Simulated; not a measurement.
**Cost against accuracy in the optics of NiS (model structure)**

How far do the settings move the optical read-outs of NiS (model structure)? The cell was made here by substitution or stacking, whether or not such a phase is known.

Program: an electronic-structure code. Level of theory: DFT, PBE+U, plane-wave PAW, default files, scalar-relativistic, independent-particle optical response without local fields. Results are calculated unless marked as measured.

This is a report of a sequence of runs, with most program output left out.

In doubt: warnings of the run leave room for a lower electronic state (step 2), so energies may not be the lowest and differences between runs may mislead.

## (1) Starting point

The cell holds 4 atoms: 2 Ni and 2 S. Its edges and angles: a = 3.474 Å, b = 3.474 Å, c = 29.222 Å, α = 90.0°, β = 90.0°, γ = 90.0°. All Se replaced by S in a single layer of NiSe. Vacuum lies along c. The height across the vacuum is the one that the program set for its solve, not the one typed.

Structure file:

```cif
data_structure
_symmetry_space_group_name_H-M 'P 1'
_symmetry_Int_Tables_number 1
_cell_length_a 3.4740
_cell_length_b 3.4740
_cell_length_c 29.2220
_cell_angle_alpha 90.000
_cell_angle_beta 90.000
_cell_angle_gamma 90.000
_cell_volume 352.68
loop_
_atom_site_label
_atom_site_type_symbol
_atom_site_fract_x
_atom_site_fract_y
_atom_site_fract_z
_atom_site_occupancy
Ni1 Ni 0.50000 0.00000 0.32287 1
Ni2 Ni 0.00000 0.50000 0.32287 1
S3 S 0.00000 0.00000 0.36926 1
S4 S 0.50000 0.50000 0.27648 1
```

## (2) Relaxation

Spectra hang on bond lengths, so the cell is first brought to its minimum.

This step: DFT, PBE+U, plane-wave PAW, default files, scalar-relativistic, relaxation.

Input file input.yaml:

```yaml
crystal:
  lattice:
    - [3.47404724, 0.0, 0.0]
    - [0.0, 3.47404724, 0.0]
    - [0.0, 0.0, 18.86977547]
  atoms:
    - { symbol: Ni, position: [0.5, 0.0, 0.5], spin: 1.0 }
    - { symbol: Ni, position: [0.0, 0.5, 0.5], spin: 1.0 }
    - { symbol: S, position: [0.0, 0.0, 0.57183437] }
    - { symbol: S, position: [0.5, 0.5, 0.42816563] }
  periodic: [true, true, false]
magnetization:
  spin_polarized: true
kpoints:
  mp_grid: { grid: [8, 8, 1] }
scf:
  occupations: { method: fermi_dirac, width: 0.05 }
hamiltonian:
  xc: pbe
  pseudopotentials: { kind: paw }
  hubbard: [{ species: Ni, l: d, u_eff: 6.2 }]
output:
  forces: true
  stress: true
relax:
  f_tol: 0.02
  max_steps: 50
  cell: {}
```

The run is started by

```console
$ dft run input.yaml --threads 4 --pin off --max-ram 8192MiB --backend cpu --events-out ev --progress --plain --runs-dir out
```

It took 84 s on 4 threads of AMD EPYC 9R45, shared host; peak memory 1.7 GiB.

With the open boundary the program solves in a cell lengthened to 29.2 Å along the normal; volumes below are of that cell.

The steps of the relaxation:

| step | energy less that of the first step (eV) | largest force component (eV/Å) | volume (Å³) |
| --- | --- | --- | --- |
| 1 | 0.0000 | 0.6272 | 352.68 |
| 2 | -0.1615 | 0.3151 | 367.98 |
| 3 | -0.3445 | 0.0838 | 403.95 |
| 4 | -0.4282 | 0.4487 | 428.51 |
| 5 | -0.4758 | 0.0024 | 451.83 |
| 6 | -0.4778 | 0.0134 | 446.13 |
| 7* | -0.5094 | 0.0216 | 446.13 |
| 8 | -0.5187 | 0.0052 | 456.22 |
| 9 | -0.5204 | 0.0047 | 463.20 |
| 10* | -0.5211 | 0.0048 | 463.20 |
| 11 | -0.9866 | 0.2348 | 463.20 |
| 12 | -0.9971 | 0.1390 | 458.93 |
| 13 | -1.0044 | 0.0064 | 450.27 |
| 14 | -1.0045 | 0.0031 | 449.29 |
| 15* | -1.0038 | 0.0031 | 449.29 |
| 15* | -1.0038 | 0.0031 | 449.29 |

Relaxation steps marked * repeat the geometry before them on a plane-wave basis chosen anew for their cell, so energy and pressure can jump there.

| cell as run | before | after | change |
| --- | --- | --- | --- |
| a (Å) | 3.474 | 3.921 | +12.9 % |
| b (Å) | 3.474 | 3.921 | +12.9 % |

The atoms that moved most (Å, along periodic axes as changes of fractional coordinates times the final cell, across vacuum about the mean position):

| atom | dx | dy | dz | length |
| --- | --- | --- | --- | --- |
| S4 | 0.000 | 0.000 | 0.136 | 0.136 |
| S3 | 0.000 | 0.000 | -0.136 | 0.136 |

Final coordinates:

```xyz
4
Lattice="3.9211 0.0000 0.0000 0.0000 3.9211 0.0000 0.0000 0.0000 29.2220" Properties=species:S:1:pos:R:3
Ni    1.9606    0.0000    9.4349
Ni    0.0000    1.9606    9.4349
S     0.0000    0.0000   10.6540
S     1.9606    1.9606    8.2158
```

The relaxation ends with a largest force component of 0.0031 eV/Å.

## (3) Spectrum

With the density converged, the vertical transitions are summed over the zone.

This step: DFT, PBE+U, plane-wave PAW, default files, scalar-relativistic, independent-particle optical response without local fields.

input.yaml, the sections that differ from step 2:

```yaml
crystal:
  lattice:
    - [3.9211025506, 0.0, 0.0]
    - [0.0, 3.9211025506, 0.0]
    - [0.0, 0.0, 17.44]
  atoms:
    - { symbol: Ni, position: [0.5, 0.0, 0.5], spin: 1.0 }
    - { symbol: Ni, position: [0.0, 0.5, 0.5], spin: 1.0 }
    - { symbol: S, position: [0.0, 0.0, 0.5699023978] }
    - { symbol: S, position: [0.5, 0.5, 0.4300976022] }
kpoints:
  mp_grid: { grid: [9, 9, 1] }
output:
  optics:
    e_range: [0, 15]
    de: 0.05
    sigma: 0.1
    drude_damping: 0.1
    nscf_kmesh: { grid: [16, 16, 1] }
    bands: { spectra_wanted_up_to: 15 }
# magnetization, scf, hamiltonian: as in step 2
# relax: removed
```

Run time: 49 s. Hardware: 4 threads; peak memory 2.7 GiB; 3 min of CPU time.

Numbers from this step:

* magnetization: 1.921 μB
* absolute magnetization: 2.083 μB
* site moments: 0.9175, 0.9175, -0.005202, -0.005202 μB
* strongest absorbance peak: 9.573 eV
* peak absorbance: 13.37 %
* bands summed: 80
* spectra valid up to: 21.22 eV
* program's estimate of the k-sum error in Im epsilon: 0.32 %
* electrons in the f-sum: 18.83

The absorbance of the free sheet, E ∥ x or y has structure finer than the step of the table below, so its rows give means over 0.5 eV, whole bins alone (the curve runs from 0.3 to 15 eV). Peaks (eV: height): 2.45: 4.29, 7.10: 12.0, 9.55: 13.4.

Absorbance of the free sheet, E ∥ x or y against photon energy; means over each step:

photon energy (eV), absorbance of the free sheet, E ∥ x or y (%) and a bar:
```
      1.0        1.5 ##
      1.5        0.9 #
      2.0        2.6 #####
      2.5        2.9 ######
      3.0        0.5 
      3.5        1.0 #
      4.0        1.6 ###
      4.5        2.4 #####
      5.0        2.4 #####
      5.5        5.5 ############
      6.0        6.5 ##############
      6.5        7.5 #################
      7.0       10.3 ########################
      7.5        9.1 #####################
      8.0        8.5 ###################
      8.5        9.0 #####################
      9.0       11.5 ###########################
      9.5       12.9 ##############################
     10.0       10.9 #########################
     10.5        8.6 ####################
     11.0        7.3 #################
     11.5        6.3 ##############
     12.0        5.0 ###########
     12.5        5.3 ############
     13.0        4.7 ##########
     13.5        3.8 ########
     14.0        3.6 #######
     14.5        3.9 ########
```

## (4) Sum at the mesh points, 16×16×1

Without k·p interpolation the sum runs over the mesh points alone, as most programs do it; it is cheaper and noisier.

Edit input.yaml of step 3 so:

```diff
@@ -27,2 +27,3 @@
     nscf_kmesh: { grid: [16, 16, 1] }
+    kdotp_interpolation: "off"
     bands: { spectra_wanted_up_to: 15 }
```

Run time: 32 s. Hardware: 4 threads; peak memory 2.4 GiB; 2.1 min of CPU time.

Read-outs, printed or worked out from the files:

```
spectra valid up to    : 21.27 eV
electrons in the f-sum : 18.90
```

The sum runs over mesh points 0.10 Å⁻¹ apart with no interpolation, so peaks are partly noise of the mesh, and the Drude plasma energy, a sum over the Fermi surface, isn't converged.

The absorbance of the free sheet has structure finer than the step of the table below, so its rows give means over 0.5 eV, whole bins alone (the curve runs from 0.3 to 15 eV). Peaks (eV: height): base run 2.45: 4.29, 7.10: 12.0, 9.55: 13.4; sum at the mesh points, 16×16×1 2.45: 4.30, 7.10: 12.8, 7.80: 10.3, 9.55: 13.8.

The runs together. The absorbance of the free sheet by photon energy; means over each step:

| photon energy (eV) | base run (%) | sum at the mesh points, 16×16×1 (%) |
| --- | --- | --- |
| 1.0 | 1.48 | 1.50 |
| 1.5 | 0.918 | 0.935 |
| 2.0 | 2.58 | 2.58 |
| 2.5 | 2.95 | 2.97 |
| 3.0 | 0.535 | 0.535 |
| 3.5 | 1.02 | 1.01 |
| 4.0 | 1.62 | 1.61 |
| 4.5 | 2.44 | 2.46 |
| 5.0 | 2.40 | 2.41 |
| 5.5 | 5.51 | 5.60 |
| 6.0 | 6.46 | 6.43 |
| 6.5 | 7.47 | 7.41 |
| 7.0 | 10.3 | 10.3 |
| 7.5 | 9.09 | 8.93 |
| 8.0 | 8.51 | 8.45 |
| 8.5 | 8.99 | 9.01 |
| 9.0 | 11.5 | 11.8 |
| 9.5 | 12.9 | 12.5 |
| 10.0 | 10.9 | 11.1 |
| 10.5 | 8.60 | 8.53 |
| 11.0 | 7.35 | 7.52 |
| 11.5 | 6.31 | 6.19 |
| 12.0 | 4.98 | 4.98 |
| 12.5 | 5.30 | 5.30 |
| 13.0 | 4.72 | 4.70 |
| 13.5 | 3.80 | 3.84 |
| 14.0 | 3.56 | 3.58 |
| 14.5 | 3.90 | 3.92 |

## (5) Cutoff, 300 eV

Against step 3, at the same geometry, the cutoff changes.

A check of the basis size.

Edit input.yaml of step 4 so:

```diff
@@ -20,2 +20,4 @@
   hubbard: [{ species: Ni, l: d, u_eff: 6.2 }]
+basis:
+  ecutwfc: 300
 output:
@@ -27,3 +29,2 @@
     nscf_kmesh: { grid: [16, 16, 1] }
-    kdotp_interpolation: "off"
     bands: { spectra_wanted_up_to: 15 }
```

A lower cutoff is cheaper; the question is how far the property drifts.

Run time: 30 s. Hardware: 4 threads; peak memory 1.9 GiB.

Numbers from this step:

| Quantity | Value |
| --- | --- |
| magnetization | 1.911 μB |
| absolute magnetization | 2.153 μB |
| site moments | 0.9159, 0.9159, -0.006722, -0.006722 μB |
| strongest absorbance peak | 9.600 eV |
| peak absorbance | 13.28 % |
| spectra valid up to | 21.20 eV |
| program's estimate of the k-sum error in Im epsilon | 0.33 % |
| electrons in the f-sum | 18.72 |

The absorbance of the free sheet has structure finer than the step of the table below, so its rows give means over 0.5 eV, whole bins alone (the curve runs from 0.3 to 15 eV). Peaks (eV: height): base run 2.45: 4.29, 7.10: 12.0, 9.55: 13.4; cutoff, 300 eV 2.45: 4.31, 7.15: 12.1, 9.60: 13.3.

The runs together. Absorbance of the free sheet against photon energy; means over each step:

| photon energy (eV) | base run (%) | cutoff, 300 eV (%) |
| --- | --- | --- |
| 1.0 | 1.48 | 1.47 |
| 1.5 | 0.918 | 0.928 |
| 2.0 | 2.58 | 2.65 |
| 2.5 | 2.95 | 2.90 |
| 3.0 | 0.535 | 0.528 |
| 3.5 | 1.02 | 1.02 |
| 4.0 | 1.62 | 1.62 |
| 4.5 | 2.44 | 2.44 |
| 5.0 | 2.40 | 2.21 |
| 5.5 | 5.51 | 5.33 |
| 6.0 | 6.46 | 6.34 |
| 6.5 | 7.47 | 7.43 |
| 7.0 | 10.3 | 10.2 |
| 7.5 | 9.09 | 9.13 |
| 8.0 | 8.51 | 8.37 |
| 8.5 | 8.99 | 8.94 |
| 9.0 | 11.5 | 11.3 |
| 9.5 | 12.9 | 12.7 |
| 10.0 | 10.9 | 11.0 |
| 10.5 | 8.60 | 8.49 |
| 11.0 | 7.35 | 7.41 |
| 11.5 | 6.31 | 6.29 |
| 12.0 | 4.98 | 5.04 |
| 12.5 | 5.30 | 5.35 |
| 13.0 | 4.72 | 4.78 |
| 13.5 | 3.80 | 3.76 |
| 14.0 | 3.56 | 3.51 |
| 14.5 | 3.90 | 3.85 |

The strongest peak goes from 9.57 to 9.60 eV, in 61 % of the base run's time.

## (6) A changed input

In this try the input is made faulty on purpose, to show what that does.

Edit input.yaml of step 5 so:

```diff
@@ -16,2 +16,3 @@
   occupations: { method: fermi_dirac, width: 0.05 }
+  max_iter: 60
 hamiltonian:
@@ -20,4 +21,2 @@
   hubbard: [{ species: Ni, l: d, u_eff: 6.2 }]
-basis:
-  ecutwfc: 300
 output:
@@ -28,3 +27,4 @@
     drude_damping: 0.1
-    nscf_kmesh: { grid: [16, 16, 1] }
+    nscf_kmesh: { grid: [1, 1, 1] }
     bands: { spectra_wanted_up_to: 15 }
+    kdotp_interpolation: "off"
```

The job ended after 8.4 s (4 threads; peak memory 1.1 GiB).

The run finished. A setting was moved off its sound value on purpose, so it serves as a test and not as the result.

The fault put into the input: one k-point with the interpolation off (output.optics.kdotp_interpolation = "off" and output.optics.nscf_kmesh.grid = [1, 1, 1]).

The cure is to go back to the base run's input.

## (7) Open boundary along the normal

Images of the sheet along the normal can still act on each other, so their distance or their coupling is changed.

input.yaml, the sections that differ from step 6:

```yaml
crystal:
  lattice:
    - [3.9211025506, 0.0, 0.0]
    - [0.0, 3.9211025506, 0.0]
    - [0.0, 0.0, 17.44]
  atoms:
    - { symbol: Ni, position: [0.5, 0.0, 0.5], spin: 1.0 }
    - { symbol: Ni, position: [0.0, 0.5, 0.5], spin: 1.0 }
    - { symbol: S, position: [0.0, 0.0, 0.5699023978] }
    - { symbol: S, position: [0.5, 0.5, 0.4300976022] }
  periodic: [true, true, false]
scf:
  occupations: { method: fermi_dirac, width: 0.05 }
output:
  optics:
    e_range: [0, 15]
    de: 0.05
    sigma: 0.1
    drude_damping: 0.1
    nscf_kmesh: { grid: [16, 16, 1] }
    bands: { spectra_wanted_up_to: 15 }
# magnetization, kpoints, hamiltonian: as in step 6
```

Run time: 1.7 min. Hardware: 4 threads; peak memory 4 GiB; 5.5 min of CPU time.

This step gave:

| Property | Result |
| --- | --- |
| magnetization | 1.921 μB |
| absolute magnetization | 2.087 μB |
| site moments | 0.9175, 0.9175, -0.005202, -0.005202 μB |
| strongest absorbance peak | 9.580 eV |
| peak absorbance | 13.63 % |
| bands summed | 101 |
| spectra valid up to | 21.68 eV |
| electrons in the f-sum | 18.90 |

The absorbance of the free sheet has structure finer than the step of the table below, so its rows give means over 0.5 eV, whole bins alone (the curve runs from 0.3 to 15 eV). Peaks (eV: height): base run 2.45: 4.29, 7.10: 12.0, 9.55: 13.4; open boundary along the normal 2.45: 4.29, 7.15: 12.1, 9.60: 13.6.

The runs together. The absorbance of the free sheet by photon energy; means over each step:

| photon energy (eV) | base run (%) | open boundary along the normal (%) |
| --- | --- | --- |
| 1.0 | 1.48 | 1.48 |
| 1.5 | 0.918 | 0.918 |
| 2.0 | 2.58 | 2.58 |
| 2.5 | 2.95 | 2.95 |
| 3.0 | 0.535 | 0.535 |
| 3.5 | 1.02 | 1.02 |
| 4.0 | 1.62 | 1.62 |
| 4.5 | 2.44 | 2.44 |
| 5.0 | 2.40 | 2.40 |
| 5.5 | 5.51 | 5.51 |
| 6.0 | 6.46 | 6.46 |
| 6.5 | 7.47 | 7.43 |
| 7.0 | 10.3 | 10.4 |
| 7.5 | 9.09 | 8.93 |
| 8.0 | 8.51 | 8.68 |
| 8.5 | 8.99 | 9.01 |
| 9.0 | 11.5 | 11.3 |
| 9.5 | 12.9 | 13.0 |
| 10.0 | 10.9 | 10.8 |
| 10.5 | 8.60 | 8.66 |
| 11.0 | 7.35 | 7.40 |
| 11.5 | 6.31 | 6.09 |
| 12.0 | 4.98 | 5.26 |
| 12.5 | 5.30 | 5.09 |
| 13.0 | 4.72 | 4.68 |
| 13.5 | 3.80 | 3.88 |
| 14.0 | 3.56 | 3.81 |
| 14.5 | 3.90 | 3.73 |

The strongest peak hardly moves (9.573 to 9.580 eV), at 2.1 times the base run's time.

## (8) Uniaxial strain, x -2.0 %

How does the response follow a deformation of the cell?

Edit input.yaml of step 7 so:

```diff
@@ -2,3 +2,3 @@
   lattice:
-    - [3.9211025506, 0.0, 0.0]
+    - [3.8426804995, 0.0, 0.0]
     - [0.0, 3.9211025506, 0.0]
@@ -10,3 +10,2 @@
     - { symbol: S, position: [0.5, 0.5, 0.4300976022] }
-  periodic: [true, true, false]
 magnetization:
```

Run time: 1.7 min. Hardware: 4 threads; peak memory 3.8 GiB; 5.4 min of CPU time.

Read-outs, printed or worked out from the files:

```
magnetization                                       : 1.949 μB
absolute magnetization                              : 2.072 μB
site moments                                        : 0.9111, 0.9111, 0.005554, 0.005554 μB
strongest absorbance peak                           : 9.682 eV
peak absorbance                                     : 13.45 %
bands summed                                        : 80
spectra valid up to                                 : 21.38 eV
program's estimate of the k-sum error in Im epsilon : 0.29 %
electrons in the f-sum                              : 18.93
```

The atoms keep their fractional positions in the strained cell; they aren't relaxed.

The strongest peak goes from 9.57 to 9.68 eV, at 2.1 times the base run's time.

## (9) Results

| Item | Value |
| --- | --- |
| strongest absorbance peak | 9.57 eV |
| peak absorbance | 13.4 % |

What this shows: In the base run the highest peak of the absorbance, the carriers’ rise at the lowest energies apart, is 13.4 % of normally incident light, at 9.57 eV (E ∥ x, up to 15 eV). The carriers' damping of 0.1 eV is typed, not computed; it shapes the response at the lowest energies. The magnetic state comes from one start and need not be the lowest. In the base run the cell is 17.4 Å high, and the in-plane polarisability is (ε − 1) times that height over 4π; a run in another cell uses its own height. The Fermi-Dirac width of 0.05 eV acts as an electron temperature of 580 K in the carriers' term.

[Logs are printed without paths, hosts, clocks, repeated set-up lines and the standing remarks that a program may print on its own settings, such as how far it seeks lower states.]

[Hosts, paths, dates, database ids (printed as entryN), source tags and the programs' standing remarks are cut or masked in the printed files.]
